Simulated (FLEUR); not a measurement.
Entries from a set of simulations; values are calculated unless marked as measured.

## CoTe: which magnetic order is lowest

The structure is hexagonal, space group P6_3/mmc (No. 194). Conventional cell: a = 3.886 Å, b = 3.886 Å, c = 5.360 Å, α = 90.00°, β = 90.00°, γ = 120.00°. Co has 6 Te at 2.61 Å and 2 Co at 2.68 Å nearest. Te has 6 Co at 2.61 Å nearest. Farther neighbours and most contacts between anions are not listed.

```xyz
4
Lattice="3.8860 0.0000 0.0000 -1.9430 3.3654 0.0000 0.0000 0.0000 5.3600" Properties=species:S:1:pos:R:3 pbc="T T T"
Co    0.0000    0.0000    0.0000
Co    0.0000    0.0000    2.6800
Te    0.0000    2.2436    1.3400
Te    1.9430    1.1218    4.0200
```

- method: PBEsol; all-electron FLAPW, Dirac cores, scalar-relativistic bands
- program: FLEUR MaX-R8.1
- settings of one run: kmax 3.6 1/bohr, gmax 10.8 1/bohr, muffin tin radii Co: 2.41, Te: 2.41 bohr, lmax Co: [10, 8], Te: [10, 8], hist occupations, smearing width 0.08 eV, mixer Anderson, mixing 0.05, max iterations 130, stop 2.00e-5 me/bohr³, collinear spin, 6×6×6 k-mesh, mesh matched on, starting moments 3 3 0 0 μB
- cost: 4 runs, 18 min in all on 4 MPI ranks of Intel Xeon 6975P-C (Granite Rapids), shared host (the runs of this entry)
- notes: The database entry behind the starting cell differs from later determinations by our own check (0.1 to 0.3 % short, probably kX units).
- lowest state found: non-magnetic (initial no spin polarisation)
- largest site spin moment: 0 μB

The lowest state carries no moment above 0.15 μB, and no start kept one. Only 4 starts were tried; other patterns of signs, canted and longer-period orders were not.

[Logs and program files are shortened in this print: banners, set-up blocks, solver, clock and traceback lines can be left out without a mark of their own.]

[Logs are printed without paths, hosts, clocks, repeated set-up lines and the standing remarks that a program may print on its own settings, such as how far it seeks lower states.]

[Hosts, paths, dates, database ids (printed as entryN), source tags and the programs' standing remarks are cut or masked in the printed files.]

[Where a cell is said to come from a database of computed structures, the database is the Materials Project.]
